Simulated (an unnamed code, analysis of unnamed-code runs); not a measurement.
# Calculated records

### Core levels around Br_O in Al2O3 (R-3c)

The cell holds 80 atoms: 32 Al, 47 O and 1 Br. Cell: a = 10.361 Å, b = 10.361 Å, c = 10.361 Å, α = 55.3°, β = 55.3°, γ = 55.3°. It derives from Al2O3 (space group R-3c). Nearest the centre at fractional (0.625, 0.278, 0.472): Br49 at 0.17 Å, Al54 at 2.20 Å, Al53 at 2.21 Å, Al41 at 2.29 Å, Al2 at 2.30 Å, O80 at 2.57 Å, O16 at 2.57 Å, O58 at 2.71 Å.

```yaml
method: plane-wave PAW DFT, PBE; core-level binding energies by total-energy differences with a full core hole, atom by atom; PAW set soft_1
program: unnamed code
settings: cutoff 420 eV, 1×1×1 k-mesh, smearing width 0.01 eV, host energy dense -556.966 eV/atom, host miss at planned k 0.00564008 eV/atom, planned k 1x1x1 Gamma-centred, labelled O_a: 38, Al_b: 30, Br_c: 48, Al_d: 53, Al_e: 40, O_f: 79, O_g: 57, PAW set soft 1, cell from the host's, relaxed in a run of its own
cost: 1 run, 2.4 min in all on 4 threads of Arm Neoverse V1, shared host (the runs of this entry)
notes: In doubt: the core-hole state may not be the lowest, which bears on core levels. The run is spin-polarised, with a total moment of 1.00 μB a cell (absolute 1.03). One k-point samples the zone, so gaps and level spacings can miss the band edges. What this leaves open: sampling at the zone centre alone can move energies of charged and open-shell states by tenths of an eV or more in cells of this size; PBE makes the gap too small and tends to spread out bound carriers.
shift_of_o_1s_on_o80_2p6_a_from_the_centre: -0.39 eV
shift_of_o_1s_on_o58_2p7_a_from_the_centre: -0.37 eV
shift_of_al_2p_on_al54_2p2_a_from_the_centre: -0.10 eV
shift_of_al_2p_on_al41_2p3_a_from_the_centre: -0.04 eV
```

The largest shift is -0.39 eV, on O80: a lower binding energy, as for an atom that has gained charge or whose hole is screened by the defect's electrons. Total-energy differences hold the final-state screening. The far atom is only some ångströms off, so it stands for the bulk roughly; holes see their images.

[Logs are printed without paths, hosts, clocks, repeated set-up lines and the standing remarks that a program may print on its own settings, such as how far it seeks lower states.]

[Hosts, paths, dates, database ids (printed as entryN), source tags and the programs' standing remarks are cut or masked in the printed files.]
